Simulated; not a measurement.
Records of electronic-structure calculations. Some values are withheld and marked by numbers in brackets.

```xyz
10
Lattice="3.029 0.000 0.000 0.000 3.029 0.000 0.000 0.000 27.629" Properties=species:S:1:pos:R:3 subject="The (100) face of bcc V (10-atom slab): surface electronic structure" method="DFT, PBEsol, plane-wave PAW, default files, scalar-relativistic" program="unnamed code" settings_of_one_run="cutoff 420 eV, 12×12×1 k-mesh, Fermi-Dirac occupations, smearing width 0.05 eV, collinear spin, photon energies (21.2, 40.8, 250, 1486.7, 9251.7) eV, gaussian fwhm 0.3 eV, lorentzian fwhm at zero 0.1 eV, lorentzian slope 0.03 eV per eV, sample temperature 20 K, light linear, analyser angle 54.7 deg from the beam (unpolarised) or the polarisation (linear), emission gaussian fwhm 0.8 eV, emission angle 60 deg from the normal, DOS method Gaussian, spectral half width 0.1 eV, supercell matrix ([1, 0, 0], [0, 1, 0], [0, 0, 1]), primitive lattice ([3.0287, 0.0, 0.0], [0.0, 3.0287, 0.0], [0.0, 0.0, 27.62915]) Å, paw, starting moments 2 2 2 2 2 2 2 2 2 2 μB" cost="2 runs, 4.4 min in all on 4 threads of Arm Neoverse V1, shared host (the runs of this entry)" work_function="[1]" v_3d_centre_of_the_filled_part_above_minus_10_ev_from_the_plotted_curve_middle="-1.24 eV" v_3d_centre_of_the_filled_part_above_minus_10_ev_from_the_plotted_curve_layer_1="-1.29 eV" v_3d_centre_of_the_filled_part_above_minus_10_ev_from_the_plotted_curve_layer_3="-1.46 eV"
V     3.029    3.029   20.239
V     1.514    1.514   19.005
V     3.029    3.029   17.533
V     1.514    1.514   16.086
V     3.029    3.029   14.572
V     1.514    1.514   13.057
V     3.029    3.029   11.543
V     1.514    1.514   10.096
V     3.029    3.029    8.624
V     1.514    1.514    7.390
```

```xyz
8
Lattice="2.556 0.000 0.000 -2.556 2.556 0.000 0.000 0.000 25.652" Properties=species:S:1:pos:R:3 subject="Angle-resolved view of the (100) face of fcc Cu (8-atom slab)" method="DFT, PBEsol, plane-wave PAW, default files, scalar-relativistic" program="unnamed code" settings_of_one_run="cutoff 420 eV, 20×20×1 k-mesh, Fermi-Dirac occupations, smearing width 0.05 eV, photon energies (21.2, 150, 400, 1486.7, 8047.8) eV, gaussian fwhm 0.2 eV, lorentzian fwhm at zero 0.05 eV, lorentzian slope 0.03 eV per eV, sample temperature 300 K, light unpolarised, analyser angle 54.7 deg from the beam (unpolarised) or the polarisation (linear), emission gaussian fwhm 0.2 eV, DOS method Gaussian, spectral half width 0.15 eV, supercell matrix ([1, 0, 0], [0, 1, 0], [0, 0, 1]), paw" cost="2 runs, 88 s in all on 4 threads of Arm Neoverse V1, shared host (the runs of this entry)" notes="The program’s warnings: xc potential rough in thin density" work_function="[2]" cu_3d_centre_of_the_filled_part_above_minus_10_ev_from_the_plotted_curve_middle="-2.92 eV" cu_3d_centre_of_the_filled_part_above_minus_10_ev_from_the_plotted_curve_layer_1="-2.46 eV" cu_3d_centre_of_the_filled_part_above_minus_10_ev_from_the_plotted_curve_layer_3="-2.95 eV"
Cu    0.000    2.556   18.910
Cu    1.278    1.278   17.221
Cu    0.000    2.556   15.470
Cu    1.278    1.278   13.730
Cu    0.000    2.556   11.923
Cu    1.278    1.278   10.183
Cu    0.000    2.556    8.432
Cu    1.278    1.278    6.742
```

Q: Give the missing entries.

[1] work function (V): 3.77 eV. The Fermi level of the (100) face of bcc V (10-atom slab) lies 3.77 eV below the vacuum.
[2] work function (Cu): 4.66 eV. The Fermi level of the (100) face of fcc Cu (8-atom slab) lies 4.66 eV below the vacuum.

[Logs are printed without paths, hosts, clocks, repeated set-up lines and the standing remarks that a program may print on its own settings, such as how far it seeks lower states.]

[Hosts, paths, dates, database ids (printed as entryN), source tags and the programs' standing remarks are cut or masked in the printed files.]

[Maps of the electrostatic potential energy from the program leave out the sawtooth potential of an applied field or a dipole correction, so their vacuum need not be flat; work functions include it.]
